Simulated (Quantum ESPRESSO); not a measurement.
## GaP (F-43m): phonons by level of theory

Wanted: the same phonon run on GaP (F-43m) at several levels.

Calculated with Quantum ESPRESSO 7.5; DFT LDA, scalar-relativistic, plane waves, PseudoDojo norm-conserving pseudopotentials.

Experimental background.

“Temperature dependence of the optical phonon reflection band in GaP” (2021, arxiv:2105.06662) quotes from earlier work for GaP, zinc blende (literature value (Ref. 21), 300 K): Raman mode (TO at Gamma) 367.3 cm⁻¹; infrared mode (TO at Gamma) 366.3 ± 0.3 cm⁻¹.

## Step 1: The structure

Symmetry: F-43m, No. 216, cubic system. The conventional cell has a = 5.451 Å, b = 5.451 Å, c = 5.451 Å, α = 90.00°, β = 90.00°, γ = 90.00°. Nearest to Ga lie 4 P at 2.36 Å. Nearest to P lie 4 Ga at 2.36 Å. Farther neighbours are not listed.

## Step 2: A probe with smearing

Before anything dear is run, a loose run with smearing shows whether this is a metal and how far the cell is from rest.

Contents of probe.in:

```
&control
   calculation = 'scf'
   prefix = 'x'
   outdir = './tmp'
   pseudo_dir = './pseudo'
   tprnfor = .true.
   tstress = .true.
   verbosity = 'high'
/
&system
   ibrav = 2
   celldm(1) = 10.29995224
   nat = 2
   ntyp = 2
   ecutwfc = 80.0
   occupations = 'smearing'
   smearing = 'gaussian'
   degauss = 0.01
/
&electrons
   conv_thr = 1.0d-07
   mixing_beta = 0.7
   electron_maxstep = 100
/
ATOMIC_SPECIES
 Ga     69.7230  Ga.upf
 P      30.9738  P.upf
ATOMIC_POSITIONS crystal
 Ga     0.000000000   0.000000000   0.000000000
 P      0.250000000   0.250000000   0.250000000
K_POINTS automatic
 6 6 6 0 0 0
```

Command:

```
$ OMP_NUM_THREADS=1 mpirun -n 4 pw.x -nk 4 -in probe.in > probe.out
```

Log:

```text
[banners, grids, parts of the stress and lines that vanish by symmetry left out]
Program PWSCF v.7.5
     bravais-lattice index     =            2
     lattice parameter (alat)  =      10.3000  a.u.
[...]
kinetic-energy cutoff     =      80.0000  Ry
     charge density cutoff     =     320.0000  Ry
     scf convergence threshold =      1.0E-07
[...]
Exchange-correlation= SLA  PW   NOGX NOGC
                           (   1   4   0   0   0   0   0)
[...]
24 Sym. Ops. (no inversion) found
[...]
(     0          1          0      )
                  (     0          0          1      )
[...]
(  0.0000000  1.0000000  0.0000000 )
                  (  0.0000000  0.0000000  1.0000000 )
[...]
(     1          0         -1      )
                  (     0          0         -1      )
[...]
(  0.0000000  1.0000000  0.0000000 )
[...]
(    -1          0          1      )
                  (    -1          0          0      )
[...]
(  0.0000000  0.0000000  1.0000000 )
                  (  0.0000000 -1.0000000  0.0000000 )
[...]
number of k points=    16  Gaussian smearing, width (Ry)=  0.0100
[...]
End of self-consistent calculation
[...]
the Fermi energy is     8.2342 ev
!    total energy              =    -166.69658619 Ry
[...]
convergence has been achieved in   6 iterations
[...]
atom    1 type  1   force =     0.00000000    0.00000000   -0.00000000
     atom    2 type  2   force =     0.00000000    0.00000000    0.00000000
[...]
Total force =     0.000000     Total SCF correction =     0.000000
[...]
total   stress  (Ry/bohr**3)                   (kbar)     P=      -29.08
[...]
XML data file, charge density, pseudopotentials, collected wavefunctions

   JOB DONE.
```

Run time: 3 s. Hardware: 4 MPI ranks of INTEL XEON PLATINUM 8581C at 2.10GHz (Emerald Rapids), shared host.

This step gave:

| Item | Value |
| --- | --- |
| volume per atom | 20.24 Å³ |
| pressure | -2.908 GPa |
| gap on the k-mesh | 1.498 eV |

A gap of 1.5 eV opens on this mesh, so the crystal is taken as an insulator; the start stands at -2.9 GPa.

## Step 3: Relaxing the cell and atoms

The relaxation runs at a cutoff a fifth above that of the response, since stress converges more slowly with the basis than frequencies do. Forces and stress are brought to rest with tight thresholds.

Contents of relax.in:

```
&control
   calculation = 'vc-relax'
   prefix = 'x'
   outdir = './tmp'
   pseudo_dir = './pseudo'
   tprnfor = .true.
   tstress = .true.
   forc_conv_thr = 2.0d-05
   etot_conv_thr = 1.0d-07
   nstep = 40
/
&system
   ibrav = 2
   celldm(1) = 10.29995224
   nat = 2
   ntyp = 2
   ecutwfc = 96
   occupations = 'fixed'
   nbnd = 11
/
&electrons
   conv_thr = 1.0d-11
   mixing_beta = 0.7
   electron_maxstep = 100
/
&ions
/
&cell
   press_conv_thr = 0.2
/
ATOMIC_SPECIES
 Ga     69.7230  Ga.upf
 P      30.9738  P.upf
ATOMIC_POSITIONS crystal
 Ga     0.000000000   0.000000000   0.000000000
 P      0.250000000   0.250000000   0.250000000
K_POINTS automatic
 8 8 8 0 0 0
```

Command:

```
$ OMP_NUM_THREADS=1 mpirun -n 4 pw.x -nk 4 -in relax.in > relax.out
```

Log:

```text
[banners, grids, parts of the stress and lines that vanish by symmetry left out]
[banner, memory and clock lines left out]
Program PWSCF v.7.5

[...]
kinetic-energy cutoff     =      96.0000  Ry
     charge density cutoff     =     384.0000  Ry
     scf convergence threshold =      1.0E-11
[...]
energy convergence thresh.=      1.0E-07
     force convergence thresh. =      2.0E-05
     press convergence thresh. =      2.0E-01
     Exchange-correlation= SLA  PW   NOGX NOGC
                           (   1   4   0   0   0   0   0)
[...]
24 Sym. Ops. (no inversion) found
[...]
number of k points=    29
[...]
End of self-consistent calculation
[...]
highest occupied, lowest unoccupied level (ev):     7.3597    8.8595
!    total energy              =    -166.69775683 Ry
[...]
convergence has been achieved in  10 iterations
[...]
atom    1 type  1   force =    -0.00000000    0.00000000   -0.00000000
     atom    2 type  2   force =     0.00000000   -0.00000000    0.00000000
     Total force =     0.000000     Total SCF correction =     0.000000
[...]
total   stress  (Ry/bohr**3)                   (kbar)     P=      -29.11
[...]
number of bfgs steps    =   0
[...]
CELL_PARAMETERS (alat= 10.29995224)
[...]
ATOMIC_POSITIONS (crystal)
Ga              -0.0000000000       -0.0000000000        0.0000000000
P                0.2500000000        0.2500000000        0.2500000000
[...]
New effective cutoffs (rho, wfc):  386.36   96.94
[...]
End of self-consistent calculation
[...]
highest occupied, lowest unoccupied level (ev):     7.5560    9.0336
!    total energy              =    -166.69839493 Ry
[...]
convergence has been achieved in   7 iterations
[...]
atom    1 type  1   force =     0.00000000    0.00000000   -0.00000000
     atom    2 type  2   force =    -0.00000000   -0.00000000    0.00000000
     Total force =     0.000000     Total SCF correction =     0.000000
[...]
total   stress  (Ry/bohr**3)                   (kbar)     P=      -17.27
[...]
number of bfgs steps    =   1
[...]
CELL_PARAMETERS (alat= 10.29995224)
[...]
ATOMIC_POSITIONS (crystal)
Ga              -0.0000000000       -0.0000000000        0.0000000000
P                0.2500000000        0.2500000000        0.2500000000
[...]
New effective cutoffs (rho, wfc):  391.89   98.32
[...]
End of self-consistent calculation
[...]
highest occupied, lowest unoccupied level (ev):     7.8428    9.2779
!    total energy              =    -166.69871300 Ry
[...]
convergence has been achieved in   9 iterations
[...]
atom    1 type  1   force =     0.00000000    0.00000000    0.00000000
     atom    2 type  2   force =     0.00000000    0.00000000    0.00000000
     Total force =     0.000000     Total SCF correction =     0.000000
[...]
total   stress  (Ry/bohr**3)                   (kbar)     P=        1.15
[...]
number of bfgs steps    =   2
[...]
CELL_PARAMETERS (alat= 10.29995224)
[...]
ATOMIC_POSITIONS (crystal)
[...]
New effective cutoffs (rho, wfc):  391.54   98.24
[...]
End of self-consistent calculation
[...]
highest occupied, lowest unoccupied level (ev):     7.8248    9.2627
!    total energy              =    -166.69871431 Ry
[...]
convergence has been achieved in   7 iterations
[...]
atom    1 type  1   force =     0.00000000    0.00000000    0.00000000
     atom    2 type  2   force =     0.00000000    0.00000000   -0.00000000
     Total force =     0.000000     Total SCF correction =     0.000000
[...]
total   stress  (Ry/bohr**3)                   (kbar)     P=       -0.04
[...]
number of bfgs steps    =   3
[...]
small trust_radius: resetting bfgs history
[...]
CELL_PARAMETERS (alat= 10.29995224)
[...]
ATOMIC_POSITIONS (crystal)
[...]
New effective cutoffs (rho, wfc):  391.55   98.24
[...]
End of self-consistent calculation
[...]
highest occupied, lowest unoccupied level (ev):     7.8251    9.2629
!    total energy              =    -166.69871431 Ry
[...]
convergence has been achieved in   4 iterations
[...]
atom    1 type  1   force =    -0.00000000    0.00000000   -0.00000000
     atom    2 type  2   force =     0.00000000   -0.00000000    0.00000000
     Total force =     0.000000     Total SCF correction =     0.000000
[...]
total   stress  (Ry/bohr**3)                   (kbar)     P=       -0.02
[...]
bfgs converged in   5 scf cycles and   4 bfgs steps
[...]
End of BFGS Geometry Optimization
     Final enthalpy           =    -166.6987143098 Ry
     File ./tmp/x.bfgs deleted, as requested
[...]
CELL_PARAMETERS (alat= 10.29995224)
[...]
ATOMIC_POSITIONS (crystal)
Ga              -0.0000000000       -0.0000000000        0.0000000000
P                0.2500000000        0.2500000000        0.2500000000
[...]
Final scf calculation at the relaxed structure.
[...]
kinetic-energy cutoff     =      96.0000  Ry
     charge density cutoff     =     384.0000  Ry
     scf convergence threshold =      1.0E-13
[...]
press convergence thresh. =      2.0E-01
     Exchange-correlation= SLA  PW   NOGX NOGC
                           (   1   4   0   0   0   0   0)
[...]
24 Sym. Ops. (no inversion) found
[...]
number of k points=    29
[...]
End of self-consistent calculation
[...]
highest occupied, lowest unoccupied level (ev):     7.8251    9.2629
!    total energy              =    -166.69871222 Ry
[...]
convergence has been achieved in  13 iterations
[...]
atom    1 type  1   force =    -0.00000000   -0.00000000    0.00000000
     atom    2 type  2   force =     0.00000000    0.00000000   -0.00000000
     Total force =     0.000000     Total SCF correction =     0.000000
[...]
total   stress  (Ry/bohr**3)                   (kbar)     P=       -0.02
[...]
XML data file, charge density, pseudopotentials, collected wavefunctions
```

The job ended after 25 s (4 MPI ranks; 1.7 min of CPU time).

The steps of the relaxation:

```
step  energy less that of the first step (eV)  largest force (eV/Å)  pressure (GPa)  volume (Å³)
   1                                   0.0000                0.0000           -2.91        40.48
   2                                  -0.0087                0.0000           -1.73        39.88
   3                                  -0.0130                0.0000            0.11        39.04
   4                                  -0.0130                0.0000            0.00        39.09
   5                                  -0.0130                0.0000            0.00        39.09
   6                                  -0.0130                0.0000            0.00        39.09
```

```
conventional cell, symmetrised  before  after  change
                         a (Å)   5.451  5.387  -1.2 %
                         b (Å)   5.451  5.387  -1.2 %
                         c (Å)   5.451  5.387  -1.2 %
              volume (Å³/atom)   20.24  19.55  -3.4 %
```

The relaxed structure:

```
Ga P
1.0
    -2.69373    0.00000    2.69373
     0.00000    2.69373    2.69373
    -2.69373    2.69373    0.00000
Ga P
1 1
Cartesian
  0.0000 0.0000 0.0000
  -1.3469 1.3469 1.3469
```

The last row of the table of steps is pw.x's closing run on a basis chosen anew for the final cell, so its energy can jump.

Read from the output:

- volume per atom: 19.55 Å³
- pressure: -0.002 GPa
- gap on the k-mesh: 1.438 eV

The volume changes by -3.4 % from the cell with which this run began.

## Step 4: Self-consistent run for the response

The response is built on this ground state, so it is converged far tighter than an energy would need. With a gap, occupations are fixed, which also allows the response to an electric field.

Contents of scf.in:

```
&control
   calculation = 'scf'
   prefix = 'x'
   outdir = './tmp'
   pseudo_dir = './pseudo'
   tprnfor = .true.
   tstress = .true.
/
&system
   ibrav = 2
   celldm(1) = 10.18082738
   nat = 2
   ntyp = 2
   ecutwfc = 80.0
   occupations = 'fixed'
   nbnd = 11
/
&electrons
   conv_thr = 1.0d-12
   mixing_beta = 0.7
   electron_maxstep = 100
/
ATOMIC_SPECIES
 Ga     69.7230  Ga.upf
 P      30.9738  P.upf
ATOMIC_POSITIONS crystal
 Ga     0.000000000   0.000000000   0.000000000
 P      0.250000000   0.250000000   0.250000000
K_POINTS automatic
 8 8 8 0 0 0
```

Command:

```
$ OMP_NUM_THREADS=1 mpirun -n 4 pw.x -nk 4 -in scf.in > scf.out
```

Log:

```text
[banners, grids, parts of the stress and lines that vanish by symmetry left out]
[banner, memory and clock lines left out]
Program PWSCF v.7.5

[...]
kinetic-energy cutoff     =      80.0000  Ry
     charge density cutoff     =     320.0000  Ry
     scf convergence threshold =      1.0E-12
[...]
Exchange-correlation= SLA  PW   NOGX NOGC
                           (   1   4   0   0   0   0   0)
[...]
24 Sym. Ops. (no inversion) found
[...]
number of k points=    29
[...]
End of self-consistent calculation
[...]
highest occupied, lowest unoccupied level (ev):     7.8252    9.2629
!    total energy              =    -166.69867242 Ry
[...]
convergence has been achieved in  11 iterations
[...]
atom    1 type  1   force =     0.00000000    0.00000000    0.00000000
     atom    2 type  2   force =    -0.00000000   -0.00000000    0.00000000
     Total force =     0.000000     Total SCF correction =     0.000000
[...]
total   stress  (Ry/bohr**3)                   (kbar)     P=       -0.29
[...]
XML data file, charge density, pseudopotentials, collected wavefunctions
```

It took 5.3 s on 4 MPI ranks.

Numbers from this step:

* pressure: -0.02900 GPa

The cell stands at -0.029 GPa, close enough for phonons.

[end of part 1 of 4]

[Host names and launcher messages were left out of these logs when they were recorded.]

[Logs are printed without paths, hosts, clocks, repeated set-up lines and the standing remarks that a program may print on its own settings, such as how far it seeks lower states.]

[Hosts, paths, dates, database ids (printed as entryN), source tags and the programs' standing remarks are cut or masked in the printed files.]
